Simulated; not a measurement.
# V_C-V_C (+1) in a 128-atom cell of C (Fd-3m), part 2 of 2

Aim: the structure, spin and electronic states of V_C-V_C in C (Fd-3m) with charge +1. The model is a cell of 128 host atoms with 2 C taken out.

Plane-wave PAW DFT, PBEsol; relaxation and single points of a defect supercell at fixed charge in a uniform background.

So far: The starting structure; Relaxation, PBEsol.

### Step 3. Single point on the relaxed structure

Level of this step: plane-wave PAW DFT, PBEsol; single point of a charged defect supercell on the structure relaxed with PBEsol; PAW set soft_1.

Defect states can disperse in a cell of this size, so the energy is taken again at a 2×2×2 shifted mesh, on the relaxed structure. This run also reports how far each state near the gap is spread, and the spin density at the nuclei.

The sampling is now a 2×2×2 shifted mesh.

The input, qp1_M1.point/input.yaml:

```yaml
crystal:
  checkpoint: "../qp1_M1.relax.run"
  host: checkpoint
total_charge: 1
basis:
  ecutwfc: 420
  xc_grid: 2
hamiltonian:
  xc: pbesol
  pseudopotentials: { kind: paw, paw: { folder: soft_1 }, xc_functional: pbe }
kpoints:
  mp_grid: { grid: [2, 2, 2], shift: [0.5, 0.5, 0.5] }
magnetization:
  spin_polarized: true
  initial_magnetization: 1
  spin_locking: { lock_magnetization: hard }
scf:
  occupations: { method: fermi_dirac, width: 0.01 }
  max_iter: 80
output:
  forces: true
  eigenvalues: true
  charged_corrections:
    epsilon: 5.87
    static_epsilon: 5.87
    defect_position: [0.40625, 0.53125, 0.53125]
  eigenstates: { localisation: true }
  populations: true
  efg: {}
checkpoint:
  read: "../qp1_M1.relax.run"
  write: "../qp1_M1.point.run"
  compress: false
  write_wavefunctions: false
  write_every: 100000
```

Run with:

```console
$ dft run input.yaml --threads 4 --pin off --max-ram 15073MiB --backend cpu --events-out ev --progress --plain --runs-dir out
```

Numbers of over 12 decimals in the logs are rounded to 6 here.

Log:

```text
[...]
Warning: the atoms were moved onto the symmetric positions of the space group found under crystal.symmetry.tolerance 1.0e-5 (fractional; [...]
Warning: checkpoint.read: the run can stay near the saved state's solution: 118 site(s) moved relative to the saved geometry (max |Δs| = 6.927e-6 fractional); [...]
crystal.checkpoint: the structure is that of <dir>, a `relax` run, at its step 6: its result, under pbesol at a charge of 1 e; 126 atoms read, 0 with a starting moment; crystal.structure_sha256 for this input is
[...]
Crystal: 126 atoms, lattice volume = 718.100 Å³
Basis set: ecut = 420 eV, 14163 PW (Γ), exchange–correlation on 144×144×144 points (8 copies of the dense FFT grid, shifted against one another)
Bands: 378, of which v1, the nominal top of the filled ones, is band 252 counted from 1 (251 counted from 0)
Symmetry: 2 space group operations
[...]
k-points: 4 of 8
[...]
Starting moments: Σ|m| = 1 μB on 126 of 126 sites; this step starts from the density that it was given
[...]
iter 1 solved again at ethr=8.15e-6 eV; its pass at ethr=3.10e-3 eV (dr2=4.10e-2 eV) is discarded
[...]
SCF iter  10: F=-31085.097195 eV  HF=-31085.097195 eV  |F-HF|=5.09e-10  |Δ(HF+E_count)|=   5.85e-9  Δρ=2.66e-7 (↑2.66e-7 ↓2.24e-7)  dr2=1.96e-9  dr2_m=7.28e-11  M=1.000 μB ∫|m|=1.113 μB  ethr=7.67e-12  ⟨swp⟩=3.0  Hψ=5448  notcnv=0
SCF 1 converged in 10 iterations: F = -31085.097195 eV  dr2 = 1.96e-9
[...]
SCF converged after 10 iterations
[...]
Magnetization: 1.0000 μB (252.0000 up, 251.0000 down)
Absolute magnetization: 1.1153 μB (∫|ρ↑−ρ↓|, with the PAW one-centre terms)
[...]
Per-site moments (μB) at R_I (Å): [(0.000101437, 0.634306), (9.515167452904662e-5, 0.634174), (0.000402651, 0.634287), [... 123 left out ...]
Free energy (F): -31085.097195 eV
[...]
Internal energy: -31085.096564 eV  (E = F + TS)
E sigma→0 (E₀):  -31085.096879 eV
Entropy (-TS):   -0.000631 eV (-0.005 meV/atom)
Fermi energy:    13.996591 (↑ 13.996594, ↓ 13.504045) eV
[...]
--- Forces (eV/Å), atoms counted from 1 ---
  atom   1  C      0.02462574     0.03850673     0.03866526
  atom   2  C     -0.03223525    -0.03200913    -0.03327196
  [... 45 atoms left out ...]
  atom  48  C      0.09153767     0.17100557    -0.13598311
  [... 4 atoms left out ...]
  atom  53  C      0.22593942     0.04892480     0.06517821
  atom  54  C     -0.14447803    -0.08695411    -0.02556403
  [... 4 atoms left out ...]
  atom  59  C      0.08828817    -0.13189940     0.16784934
  atom  60  C     -0.15435273    -0.03309732    -0.09663944
  [... 16 atoms left out ...]
  atom  77  C      0.15435273     0.03309732     0.09663944
  atom  78  C     -0.08828817     0.13189940    -0.16784934
  [... 4 atoms left out ...]
  atom  83  C      0.14447803     0.08695411     0.02556403
  atom  84  C     -0.22593942    -0.04892480    -0.06517821
  [... 4 atoms left out ...]
  atom  89  C     -0.09153767    -0.17100557     0.13598311
  [... 37 atoms left out ...]
  max |Σ_I F_I| component: 9.89e-17 eV/Å
--- PAW observables at the nuclei: V_zz in 10²¹ V/m², potentials from the cell's mean, atoms counted from 1 ---
  [... 94 lines on atoms farther from the defect left out ...]
  atom  48  C  V_zz =    +0.660392   η = 0.2568   by run symmetry: allowed
            electrostatic potential = -418.692825 V   contact ρ = 860.095114 e/Å³   contact ρ_s (e/Å³): all electrons +0.010107, valence +0.008836
  [... 8 lines on atoms farther from the defect left out ...]
  atom  53  C  V_zz =    +2.195076   η = 0.0632   by run symmetry: allowed
[...]
atom  54  C  V_zz =    +2.724840   η = 0.0950   by run symmetry: allowed
[...]
atom  59  C  V_zz =    +0.659431   η = 0.2535   by run symmetry: allowed
[...]
atom  60  C  V_zz =    +2.724929   η = 0.0939   by run symmetry: allowed
[...]
atom  77  C  V_zz =    +2.724929   η = 0.0939   by run symmetry: allowed
[...]
atom  78  C  V_zz =    +0.659431   η = 0.2535   by run symmetry: allowed
[...]
atom  83  C  V_zz =    +2.724840   η = 0.0950   by run symmetry: allowed
[...]
atom  84  C  V_zz =    +2.195076   η = 0.0632   by run symmetry: allowed
[...]
atom  89  C  V_zz =    +0.660392   η = 0.2568   by run symmetry: allowed
[...]
--- Charged-cell corrections in eV (Makov–Payne, q = +1.000 e, ε = 5.870) ---
[...]
E_corr1          = +0.395605  (monopole, q²α_M/2εL)
[...]
--- Band table (eV; the first three rows and the last of 8) ---
[...]
[... further k-points left out ...]
--- Löwdin populations: 126 sites ---
  site symbol       q [e]    m [muB]
     0      C      3.9812     0.0002
     1      C      3.9812     0.0002
  [... 45 atoms left out ...]
    47      C      3.9713    -0.0013
  [... 4 atoms left out ...]
    52      C      3.9930     0.2734
    53      C      3.9830     0.0743
  [... 4 atoms left out ...]
    58      C      3.9713    -0.0014
    59      C      3.9828     0.0774
  [... 16 atoms left out ...]
    76      C      3.9828     0.0774
    77      C      3.9713    -0.0014
  [... 4 atoms left out ...]
    82      C      3.9830     0.0743
    83      C      3.9930     0.2734
  [... 4 atoms left out ...]
    88      C      3.9713    -0.0013
  [... 37 atoms left out ...]
  spilling = 0.003479 (of n_electrons = 503.000000)
```

The job ended after 2.4 min (4 threads of Arm Neoverse V2, shared host; peak memory 5.7 GiB).

Reading the cycles: dr2 is the Hartree energy of the density residual (eV), the measure of convergence; HF is the Harris–Foulkes estimate of the energy, which meets the free energy F at convergence.

Under PBEsol at a 2×2×2 shifted mesh the largest force component on this structure is 0.23 eV/Å, so it isn't at rest in these settings.

From eigenstates.tsv, first k-point; energies on the run's zero. The participation number counts the atoms that a state is spread over, of 126; bands count from 0.

```csv
spin,band,energy (eV),occupation,participation,largest share on,share
down,245,11.840,1.00,110.1,C2,0.02
down,246,11.857,1.00,83.3,C54,0.03
down,247,12.191,1.00,76.6,C53,0.05
down,248,12.325,1.00,45.6,C54,0.06
down,249,12.696,1.00,107.6,C54,0.01
down,250,12.899,1.00,121.9,C53,0.02
down,251,14.334,0.00,9.7,C53,0.21
down,252,14.341,0.00,11.8,C54,0.16
down,253,15.007,0.00,10.0,C53,0.21
down,254,15.197,0.00,11.1,C54,0.15
down,255,17.831,0.00,102.3,C43,0.01
up,246,11.829,1.00,109.8,C2,0.02
up,247,12.066,1.00,57.1,C53,0.06
up,248,12.264,1.00,91.3,C54,0.03
up,249,12.676,1.00,106.1,C54,0.02
up,250,12.873,1.00,120.3,C53,0.02
up,251,13.874,1.00,11.4,C53,0.19
up,252,14.173,0.00,11.9,C54,0.14
up,253,14.550,0.00,11.5,C53,0.19
up,254,15.025,0.00,11.4,C54,0.15
up,255,17.825,0.00,102.7,C43,0.01
up,256,17.859,0.00,120.2,C43,0.01
```

Under PBEsol at the first k-point of a 2×2×2 shifted mesh, the highest filled state is spin up, spread over 11 of 126 atoms, and the lowest empty one, 0.30 eV above it, is spin up, spread over 12 of 126 atoms.

Löwdin populations of the atoms near the centre, and their excess over far atoms of the same element, which can also hold differences between inequivalent host sites (the log counts sites from 0):

```csv
atom,distance from the centre (Å),electrons,excess
C83,2.02,3.983,0.003
C77,2.02,3.983,0.003
C54,2.03,3.983,0.003
C60,2.03,3.983,0.003
C84,2.05,3.993,0.013
C53,2.05,3.993,0.013
C89,2.57,3.971,-0.009
C78,2.57,3.971,-0.009
```

The largest moments in the atoms' spheres: C84 0.12, C53 0.12, C77 0.04, C60 0.04, C83 0.03, C54 0.03 μB.

Isotropic hyperfine couplings from the contact spin densities (Fermi contact term with core polarisation, no dipolar part), the largest:

```csv
atom,isotope,distance from the centre (Å),contact spin density (e/Å³),A (MHz)
C53,13C,2.05,0.507,84.4
C84,13C,2.05,0.507,84.4
C60,13C,2.03,0.230,38.3
C77,13C,2.02,0.230,38.3
C54,13C,2.03,0.225,37.5
C83,13C,2.02,0.225,37.5
C21,13C,4.43,0.0897,14.9
C116,13C,4.43,0.0897,14.9
C45,13C,4.06,0.0775,12.9
C92,13C,4.06,0.0775,12.9
```

From the caveats of place-levels on the PBEsol run of this state at a 2×2×2 shifted mesh, each cut to its opening words:

- charge +1 (1 μB): it parts from the run at its places by a charge that spreads by about 1.6 Å along one vector (1.4 Å or more is wide), by its potential at epsilon 5.87, taken [...]

### Step 4. Summary of results

- charge: +1
- total moment: 1.00 μB, locked in the input
- energy gained in the first finished relaxation of this state as set up: 8.23 eV, from the randomly displaced start
- largest displacement from the ideal sites: 0.12 Å
- atoms nearest to the centre: C 2.02, C 2.02, C 2.03, C 2.03, C 2.05, C 2.05 Å
- correction by place-levels, image charge and alignment (PBEsol): -0.03 eV
- highest filled state at the first k-point: spin up, spread over 11 of 126 atoms
- lowest empty state at the first k-point: 0.30 eV above it, spin up, spread over 12 of 126 atoms

In words: At charge +1 the cell relaxes by 8.23 eV from its start (a figure that depends in part on that start) in its first finished relaxation; after the last one (PBEsol) atoms stand up to 0.12 Å from the ideal sites; at the first k-point the highest filled state is spread over 11 of 126 atoms and the lowest empty one lies 0.30 eV above it. place-levels (PBEsol) holds charge +1 at 1 μB, and puts (+2/+1) at 0.00 eV (with band filling) and (+1/0) at 0.68 eV above the valence top, with a gap of 4.02 eV. The energy fell by 8.232 eV from the randomly displaced start; against the sites as typed, C53 ends farthest off, by 0.12 Å, once the mean shift is taken out. Against a neutral run at the same places, place-levels reads the difference in charge as wide (1.56 Å where it is widest against the cell, wide from 1.42 Å); the carrier so read can be that of either run. Keep in mind: PBEsol makes the gap too small and tends to spread out bound carriers; force components of up to 0.23 eV/Å remain in a run at the final settings.

[Logs are printed without paths, hosts, clocks, repeated set-up lines and the standing remarks that a program may print on its own settings, such as how far it seeks lower states.]

[Hosts, paths, dates, database ids (printed as entryN), source tags and the programs' standing remarks are cut or masked in the printed files.]

[A defect's name tells the site on which it was built; relaxed atoms can leave that site.]

[For some hosts the program warned that the k-mesh of the response run may be too coarse for force constants and the static dielectric constant; such warnings are not shown here.]
